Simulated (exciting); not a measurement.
**Electron–core-hole interaction in the Ag L₃ spectrum of Ag2S**

Aim: the Ag L₃ absorption edge of Ag2S with the electron–hole interaction treated explicitly, and what each term of the kernel does.

Program: exciting sodium. Level of theory: X-ray absorption, core-level Bethe-Salpeter equation, exchange and statically screened direct term, Tamm-Dancoff, all-electron LAPW+lo LDA. Results are calculated unless marked as measured.

**1. Set-up**

It takes space group Cm (No. 8, monoclinic). Conventional cell: a = 7.023 Å, b = 4.723 Å, c = 7.434 Å, α = 90.00°, β = 90.11°, γ = 90.00°. Ag has 2 S at 2.41 Å nearest. Nearest to Ag lie 3 S at 2.50 to 2.70 Å. Nearest to S lie 5 Ag at 2.41 to 2.70 Å. Nearest to S lie 5 Ag at 2.41 to 2.70 Å. Farther neighbours and most contacts between anions are not listed.

As a file:

```xyz
6
Lattice="3.5115 -2.3613 0.0000 3.5115 2.3613 0.0000 -0.0142 0.0000 7.4342" Properties=species:S:1:pos:R:3 pbc="T T T"
Ag    7.0042    0.0000    0.0071
Ag    2.7629    0.0000    5.5672
Ag    4.2252    0.0000    1.8681
Ag    7.0129    0.0000    3.7249
S     1.5239    0.0000    1.8642
S     5.4635    0.0000    5.5760
```

Differences between curves are given as r.m.s. difference over r.m.s. height.

**2. Ground state**

The species files are the program's own, with muffin-tin radii set in the input.

Contents of input.xml:

```
<input>
  <title>Ag2S</title>
  <structure speciespath="." autormt="false" epslat="1.0e-5">
    <crystal>
      <basevect>6.6356912131 -4.4621543047 0.0000000000</basevect>
      <basevect>6.6356912131 4.4621543047 0.0000000000</basevect>
      <basevect>-0.0267610220 0.0000000000 14.0485168123</basevect>
    </crystal>
    <species speciesfile="Ag.xml" rmt="2.240">
      <atom coord="0.9973378700 0.9973378700 0.0009564700"/>
      <atom coord="0.3949230200 0.3949230200 0.7488643000"/>
      <atom coord="0.6021322700 0.6021322700 0.2512816000"/>
      <atom coord="0.9995870900 0.9995870900 0.5010554600"/>
    </species>
    <species speciesfile="S.xml" rmt="2.178">
      <atom coord="0.2174894300 0.2174894300 0.2507646600"/>
      <atom coord="0.7794713200 0.7794713200 0.7500495200"/>
    </species>
  </structure>
  <groundstate do="fromscratch" xctype="LDA_PW" ngridk="4 4 2" rgkmax="7" gmaxvr="14" nempty="8" swidth="0.001" maxscl="100" epsengy="1e-5"/>
</input>
```

Launch:

```sh
$ OMP_NUM_THREADS=1 mpirun -n 4 exciting
```

Numbers of over 12 decimals in the logs are rounded to 6 here.

Log:

```text
EXCITING SODIUM started
********************************************************************************
* Ground-state run starting from atomic densities                              *
********************************************************************************
+ Starting initialization                                                      +
[... lattice and species ...]
 Spin treatment                             :    spin-unpolarised
 Number of Bravais lattice symmetries       :       4
[...]
valence-band maximum at    1      0.0000  0.0000  0.0000
     conduction-band minimum at    1      0.0000  0.0000  0.0000
+ Self-consistent loop stopped                                                 +
 STATE.OUT is written
********************************************************************************
* Groundstate module stopped                                                   *
********************************************************************************
 Total time spent (seconds)                 :        98.62
| EXCITING SODIUM stopped                                                      =
[key lines of the parts left out:]
Total energy                               :    -22045.72361470
Fermi energy                               :         0.17557348
```

Run time: 1.7 min. Hardware: 4 MPI ranks of Intel Xeon at 2.70GHz, shared host.

The mesh shows a gap of 1.01 eV. Core levels (Dirac, from the valence top):

```
atom  level  energy (eV)
  Ag  2s1/2      -3719.0
  Ag  2p1/2      -3457.9
  Ag  2p3/2      -3282.8
  Ag  3s1/2       -678.1
  Ag  3p1/2       -574.1
  Ag  3p3/2       -543.2
  Ag  3d3/2       -358.4
  Ag  3d5/2       -352.2
```

**3. A richer basis for the empty states**

Each species file gets more local orbitals, built from u and its energy derivative at 0.15 Ha and u at 0.9 Ha.

input.xml is that of step 2.

Contents of SPECIES.xml, added lines:

```
<lo l="L">  <!-- L = 0, 1, 2 -->
  <wf matchingOrder="0" trialEnergy="0.1500" searchE="false"/>
  <wf matchingOrder="1" trialEnergy="0.1500" searchE="false"/>
  <wf matchingOrder="0" trialEnergy="0.9000" searchE="false"/>
</lo>
```

Launch:

```sh
$ OMP_NUM_THREADS=1 mpirun -n 4 exciting
```

Log:

```text
EXCITING SODIUM started
********************************************************************************
* Ground-state run starting from atomic densities                              *
********************************************************************************
+ Starting initialization                                                      +
[... lattice and species ...]
 Spin treatment                             :    spin-unpolarised
 Number of Bravais lattice symmetries       :       4
[...]
valence-band maximum at    1      0.0000  0.0000  0.0000
     conduction-band minimum at    1      0.0000  0.0000  0.0000
+ Self-consistent loop stopped                                                 +
 STATE.OUT is written
********************************************************************************
* Groundstate module stopped                                                   *
********************************************************************************
 Total time spent (seconds)                 :        85.51
| EXCITING SODIUM stopped                                                      =
[key lines of the parts left out:]
Total energy                               :    -22045.72526113
Fermi energy                               :         0.17604298
```

Elapsed: 87 s, on 4 MPI ranks.

Against the first ground state the total energy moves by -7 meV an atom and the gap by -0.01 eV.

**4. Screening, kernels and BSE for Ag atom 2**

The absorber has nearest neighbours 2 S at 2.50 Å, 1 S at 2.70 Å, 2 Ag at 3.08 Å and 2 Ag at 3.10 Å (site symmetry m).

input.xml: that of step 3 with these lines changed.

```diff
@@ -19,3 +19,19 @@
   </structure>
-  <groundstate do="fromscratch" xctype="LDA_PW" ngridk="4 4 2" rgkmax="7" gmaxvr="14" nempty="8" swidth="0.001" maxscl="100" epsengy="1e-5"/>
+  <groundstate do="skip" xctype="LDA_PW" ngridk="4 4 2" rgkmax="7" gmaxvr="14" nempty="8" swidth="0.001" maxscl="100" epsengy="1e-5"/>
+  <xs xstype="BSE" ngridk="3 3 2" ngridq="3 3 2" vkloff="0.097 0.273 0.493" rgkmax="7" nempty="45" gqmax="3" lmaxapwwf="5" lmaxemat="3" broad="0.04410" tevout="true">
+    <energywindow intv="120.232 121.849" points="439"/>
+    <screening screentype="full" nempty="75"/>
+    <BSE xas="true" xasspecies="1" xasatom="2" xasedge="L3" bsetype="singlet" nstlxas="1 41"/>
+    <qpointset>
+      <qpoint>0 0 0</qpoint>
+    </qpointset>
+    <plan>
+      <doonly task="xsgeneigvec"/>
+      <doonly task="writepmatxs"/>
+      <doonly task="scrgeneigvec"/>
+      <doonly task="scrwritepmat"/>
+      <doonly task="screen"/>
+      <doonly task="scrcoulint"/>
+    </plan>
+  </xs>
 </input>
```

Contents of input.xml for the exchange start (cutoff and plan only):

```
  gqmax="2"
  <plan>
    <doonly task="exccoulint"/>
  </plan>
```

Contents of input.xml for the last start (plan only):

```
  <plan>
    <doonly task="bse"/>
  </plan>
```

Launch:

```sh
$ OMP_NUM_THREADS=1 mpirun -n 4 exciting
$ OMP_NUM_THREADS=1 mpirun -n 4 exciting
$ OMP_NUM_THREADS=4 exciting
```

Log:

```text
| EXCITING SODIUM started for task xsgeneigvec ( 301)                          =
One-shot GS runs for BSE calculations
One-shot GS runs for k+qmt/2 grids
Info(xsgeneigvec): Generating eigenvectors for Q-point      1
Info(xsgeneigvec): Generation of eigenvectors finished
| EXCITING SODIUM started for task writepmatxs ( 320)                          =
Info(writepmatxs): Momentum matrix elements finished
| EXCITING SODIUM started for task scrgeneigvec ( 401)                         =
One-shot GS runs for BSE calculations
One-shot GS runs for k+qmt/2 grids
[...]
Info(setup_bse_block): Setting up RR part of hamiltonian
Info(setup_bse_block): Singlet spin state
Info(bse): Diagonalizing RR Hamiltonian (TDA)
Info(bse): Invoking Lapack routine ZHEEVR
      2952 eigen solutions found in the interval:
         i1=       1 i2=    2952
Info(bse): Writing excition energies and oscillator strengths to text file.
Info(makespectrum_dist): Making spectrum using formula for coupling with time reversed AR basis.
Info(makespectrum_dist): Using formalism for vanishing momentum transfer.
Info(writederived): Writing quantities derived from the macroscopic dielectric function.
Info(bselauncher): Spectrum finished for iqmt=  1
Info(bselauncher): All done for BSE type singlet
```

It took 17 min on 4 MPI ranks.

Wall time by task: xsgeneigvec 7.6 s, writepmatxs 11 s, scrgeneigvec 6.4 s, scrwritepmat 8.1 s, screen 3.7 min, scrcoulint 2.9 min, exccoulint 9.2 min, bse 23 s.

The Ag L₃ spectrum of Ag atom 2 (energy from the Kohn–Sham onset, core level to the lowest empty state found on the meshes used, 3283.69 eV; the ground-state mesh sets it, and the shifted mesh has its lowest transition 0.47 eV above it; Im ε scaled to the maximum of the singlet run; cut below the end of the band set):

```
E (eV)  isotropic  ε ∥ x  ε ∥ y  ε ∥ z
 -10.5       0.02   0.02   0.02   0.03
 -10.0       0.03   0.03   0.02   0.03
  -9.5       0.03   0.03   0.03   0.03
  -9.0       0.03   0.03   0.03   0.03
  -8.5       0.03   0.03   0.03   0.04
  -8.0       0.04   0.03   0.03   0.04
  -7.5       0.04   0.04   0.04   0.04
  -7.0       0.04   0.04   0.04   0.05
  -6.5       0.05   0.04   0.04   0.05
  -6.0       0.05   0.05   0.05   0.06
  -5.5       0.06   0.05   0.05   0.06
  -5.0       0.06   0.06   0.06   0.07
  -4.5       0.07   0.07   0.07   0.08
  -4.0       0.08   0.08   0.08   0.09
  -3.5       0.10   0.09   0.09   0.11
  -3.0       0.12   0.11   0.11   0.13
  -2.5       0.14   0.14   0.13   0.16
  -2.0       0.18   0.17   0.16   0.21
  -1.5       0.23   0.22   0.20   0.27
  -1.0       0.31   0.30   0.27   0.37
  -0.5       0.43   0.41   0.37   0.52
   0.0       0.58   0.54   0.50   0.71
   0.5       0.71   0.65   0.61   0.87
   1.0       0.79   0.74   0.69   0.94
   1.5       0.84   0.80   0.76   0.96
   2.0       0.89   0.86   0.85   0.97
   2.5       0.94   0.92   0.93   0.97
   3.0       0.96   0.94   0.98   0.96
   3.5       0.94   0.91   0.99   0.91
   4.0       0.89   0.85   0.96   0.86
   4.5       0.83   0.77   0.91   0.80
   5.0       0.78   0.73   0.84   0.76
   5.5       0.73   0.71   0.76   0.73
   6.0       0.70   0.70   0.70   0.70
   6.5       0.70   0.72   0.68   0.70
   7.0       0.73   0.75   0.70   0.73
   7.5       0.77   0.79   0.75   0.77
   8.0       0.80   0.80   0.80   0.80
   8.5       0.81   0.80   0.83   0.81
   9.0       0.83   0.81   0.85   0.83
   9.5       0.85   0.82   0.87   0.86
  10.0       0.85   0.82   0.86   0.87
  10.5       0.85   0.82   0.86   0.88
  11.0       0.85   0.83   0.85   0.87
  11.5       0.83   0.83   0.81   0.86
  12.0       0.80   0.82   0.76   0.83
  12.5       0.76   0.78   0.70   0.80
  13.0       0.72   0.75   0.65   0.78
  13.5       0.71   0.74   0.62   0.76
  14.0       0.72   0.76   0.63   0.76
  14.5       0.75   0.81   0.68   0.78
  15.0       0.79   0.85   0.74   0.79
  15.5       0.82   0.87   0.78   0.79
  16.0       0.83   0.87   0.81   0.80
  16.5       0.84   0.86   0.83   0.82
  17.0       0.85   0.84   0.85   0.86
  17.5       0.85   0.82   0.85   0.88
  18.0       0.84   0.80   0.85   0.88
  18.5       0.82   0.78   0.83   0.86
  19.0       0.79   0.75   0.79   0.83
```

Maxima (height): 3.0 eV (0.96), 10.5 eV (0.85) and 17.4 eV (0.85).

The Hamiltonian has 2952 rows. The lowest groups of eigenvalues and the brightest ones, on the scale above (the program counts from the shifted mesh's onset, 0.47 eV higher). Core spinors bring spin-forbidden partners, so dark means forbidden by spin or by symmetry, and the shifted mesh splits states that symmetry would keep together:

```
energy (eV)  states within 10 meV  relative strength
      0.051                     4               1.00
      0.275                     4             0.0059
      0.384                     4               0.14
      0.400                     4               0.40
      0.443                     4               0.21
      0.571                     4             0.0080
      0.583                     4               0.42
      1.110                     8               0.40
      1.982                     4               0.49
      3.577                     4               0.42
      4.244                     4               0.35
```

**5. Screening, kernels and BSE for Ag atom 1**

The absorber has 2 S at 2.41 Å (linear, site symmetry m). The screening of the first site is kept.

input.xml: that of step 4 with these lines changed.

```diff
@@ -21,5 +21,5 @@
   <xs xstype="BSE" ngridk="3 3 2" ngridq="3 3 2" vkloff="0.097 0.273 0.493" rgkmax="7" nempty="45" gqmax="3" lmaxapwwf="5" lmaxemat="3" broad="0.04410" tevout="true">
-    <energywindow intv="120.232 121.849" points="439"/>
+    <energywindow intv="120.236 121.853" points="439"/>
     <screening screentype="full" nempty="75"/>
-    <BSE xas="true" xasspecies="1" xasatom="2" xasedge="L3" bsetype="singlet" nstlxas="1 41"/>
+    <BSE xas="true" xasspecies="1" xasatom="1" xasedge="L3" bsetype="singlet" nstlxas="1 41"/>
     <qpointset>
@@ -28,7 +28,3 @@
     <plan>
-      <doonly task="xsgeneigvec"/>
       <doonly task="writepmatxs"/>
-      <doonly task="scrgeneigvec"/>
-      <doonly task="scrwritepmat"/>
-      <doonly task="screen"/>
       <doonly task="scrcoulint"/>
```

Contents of input.xml for the exchange start (cutoff and plan only):

```
  gqmax="2"
  <plan>
    <doonly task="exccoulint"/>
  </plan>
```

Contents of input.xml for the last start (plan only):

```
  <plan>
    <doonly task="bse"/>
  </plan>
```

Log:

```text
| EXCITING SODIUM started for task writepmatxs ( 320)                          =
Info(writepmatxs): Momentum matrix elements finished
| EXCITING SODIUM started for task scrcoulint ( 440)                           =
Info(scrcoulintlauncher): Setting up screened Coulomb interaction matrix W.
Info(scrcoulintlauncher): Using momentum transfer vectors from list :   1 to  1
Info(scrcoulintlauncher): Calculating screened Coulomb interaction matrix W
Info(scrcoulintlauncher): Momentum transfer list index: iqmt=  1
[...]
Info(setup_bse_block): Setting up RR part of hamiltonian
Info(setup_bse_block): Singlet spin state
Info(bse): Diagonalizing RR Hamiltonian (TDA)
Info(bse): Invoking Lapack routine ZHEEVR
      2952 eigen solutions found in the interval:
         i1=       1 i2=    2952
Info(bse): Writing excition energies and oscillator strengths to text file.
Info(makespectrum_dist): Making spectrum using formula for coupling with time reversed AR basis.
Info(makespectrum_dist): Using formalism for vanishing momentum transfer.
Info(writederived): Writing quantities derived from the macroscopic dielectric function.
Info(bselauncher): Spectrum finished for iqmt=  1
Info(bselauncher): All done for BSE type singlet
```

Elapsed: 12 min, on 4 MPI ranks.

The Ag L₃ spectrum of Ag atom 1 (energy from the Kohn–Sham onset, core level to the lowest empty state found on the meshes used, 3283.80 eV; the ground-state mesh sets it, and the shifted mesh has its lowest transition 0.47 eV above it; Im ε scaled to the maximum of the singlet run; cut below the end of the band set):

```
E (eV)  isotropic  ε ∥ x  ε ∥ y  ε ∥ z
 -10.5       0.03   0.03   0.03   0.03
 -10.0       0.03   0.03   0.03   0.03
  -9.5       0.03   0.03   0.03   0.03
  -9.0       0.03   0.03   0.03   0.03
  -8.5       0.04   0.03   0.04   0.03
  -8.0       0.04   0.04   0.04   0.04
  -7.5       0.04   0.04   0.04   0.04
  -7.0       0.05   0.05   0.05   0.05
  -6.5       0.05   0.05   0.05   0.05
  -6.0       0.06   0.06   0.06   0.06
  -5.5       0.06   0.06   0.07   0.06
  -5.0       0.07   0.07   0.07   0.07
  -4.5       0.08   0.08   0.09   0.08
  -4.0       0.10   0.09   0.10   0.10
  -3.5       0.11   0.11   0.12   0.11
  -3.0       0.14   0.14   0.14   0.14
  -2.5       0.17   0.17   0.18   0.17
  -2.0       0.22   0.22   0.23   0.22
  -1.5       0.30   0.29   0.31   0.30
  -1.0       0.42   0.40   0.43   0.42
  -0.5       0.59   0.57   0.60   0.58
   0.0       0.77   0.75   0.79   0.76
   0.5       0.87   0.86   0.91   0.84
   1.0       0.89   0.89   0.94   0.84
   1.5       0.86   0.86   0.91   0.81
   2.0       0.83   0.82   0.88   0.79
   2.5       0.81   0.80   0.84   0.79
   3.0       0.80   0.78   0.80   0.80
   3.5       0.78   0.77   0.76   0.80
   4.0       0.75   0.75   0.73   0.79
   4.5       0.74   0.72   0.72   0.77
   5.0       0.74   0.71   0.74   0.77
   5.5       0.75   0.71   0.77   0.78
   6.0       0.78   0.73   0.82   0.79
   6.5       0.83   0.79   0.88   0.82
   7.0       0.90   0.88   0.94   0.88
   7.5       0.98   0.98   1.00   0.96
   8.0       1.00   1.01   0.99   0.99
   8.5       0.98   0.99   0.95   1.00
   9.0       0.96   0.97   0.91   1.00
   9.5       0.93   0.95   0.88   0.97
  10.0       0.89   0.90   0.84   0.92
  10.5       0.85   0.86   0.81   0.87
  11.0       0.82   0.83   0.80   0.82
  11.5       0.79   0.81   0.79   0.78
  12.0       0.77   0.79   0.78   0.74
  12.5       0.75   0.77   0.75   0.72
  13.0       0.73   0.75   0.73   0.71
  13.5       0.72   0.75   0.71   0.70
  14.0       0.72   0.76   0.71   0.70
  14.5       0.74   0.78   0.74   0.72
  15.0       0.77   0.80   0.78   0.73
  15.5       0.79   0.81   0.82   0.75
  16.0       0.80   0.81   0.85   0.75
  16.5       0.81   0.81   0.88   0.75
  17.0       0.82   0.81   0.89   0.75
  17.5       0.81   0.80   0.89   0.75
  18.0       0.80   0.78   0.88   0.75
  18.5       0.79   0.76   0.86   0.75
  19.0       0.77   0.75   0.84   0.74
```

Maxima (height): 0.9 eV (0.89), 7.9 eV (1.00) and 17.0 eV (0.82).

The Hamiltonian has 2952 rows. The lowest groups of eigenvalues and the brightest ones, on the scale above (the program counts from the shifted mesh's onset, 0.47 eV higher). Core spinors bring spin-forbidden partners, so dark means forbidden by spin or by symmetry, and the shifted mesh splits states that symmetry would keep together:

```
energy (eV)  states within 10 meV  relative strength
      0.040                     4               1.00
      0.231                     4               0.12
      0.339                     4               0.23
      0.394                     4              0.024
      0.464                     4              0.041
      0.562                     4              0.015
      1.456                     4               0.16
      1.524                     4               0.17
      7.884                     8               0.14
      9.164                     4               0.24
     18.121                     8               0.14
```

**6. Independent particles**

input.xml: that of step 5 with these lines changed.

```diff
@@ -23,3 +23,3 @@
     <screening screentype="full" nempty="75"/>
-    <BSE xas="true" xasspecies="1" xasatom="1" xasedge="L3" bsetype="singlet" nstlxas="1 41"/>
+    <BSE xas="true" xasspecies="1" xasatom="1" xasedge="L3" bsetype="IP" nstlxas="1 41"/>
     <qpointset>
@@ -28,4 +28,3 @@
     <plan>
-      <doonly task="writepmatxs"/>
-      <doonly task="scrcoulint"/>
+      <doonly task="bse"/>
     </plan>
```

Launch:

```sh
$ OMP_NUM_THREADS=4 exciting
```

Log:

```text
| EXCITING SODIUM started for task bse ( 445)                                  =
Info(bselauncher): Init time:    1.441089
Info(bselauncher): Setting up and diagonalizing BSE Hamiltonian.
Info(bselauncher): Using momentum transfer vectors from list :   1 to  1
Info(bselauncher): Distributing qmt-points over   1 processes.
Info(bselauncher): BSE type: IP
Info(bselauncher): Momentum transfer list index: iqmt=  1
Info(bselauncher): Momentum transfer: vqmtl=   0.000   0.000   0.000
Info(bse): Inspecting occupations...
Info(setranges_modxs): Number of non-reduced k-points:       18
[...]
highest unoccupied state:  85
  Opening gap with a scissor of:      0.000/H      0.000/eV
Info(select_transitions): Number of participating transitions:    2952
Info(bse): Selecting transitions...
Info(bse):bsegap (eV):  3284.273410
Info(bse): IP requested, nothing much to do
Info(bse): Writing excition energies and oscillator strengths to text file.
Info(makespectrum_dist): Making spectrum using formula for coupling with time reversed AR basis.
Info(makespectrum_dist): Using formalism for vanishing momentum transfer.
Info(writederived): Writing quantities derived from the macroscopic dielectric function.
Info(bselauncher): Spectrum finished for iqmt=  1
Info(bselauncher): All done for BSE type IP
```

Elapsed: 3 s, on 4 threads.

Maxima (height): 3.4 eV (0.78) and 9.8 eV (0.91); the curve is highest at the end of the window. Against the singlet run the r.m.s. difference is 19 %. Moving the earlier curve by +1.4 eV leaves 10 %. The highest maximum lies at 9.8 eV (0.91), against 7.9 eV (1.00).

[end of part 1 of 2]

[Banner, clock and machine lines of the logs are left out without a mark of their own.]

[Logs are printed without paths, hosts, clocks, repeated set-up lines and the standing remarks that a program may print on its own settings, such as how far it seeks lower states.]

[Hosts, paths, dates, database ids (printed as entryN), source tags and the programs' standing remarks are cut or masked in the printed files.]
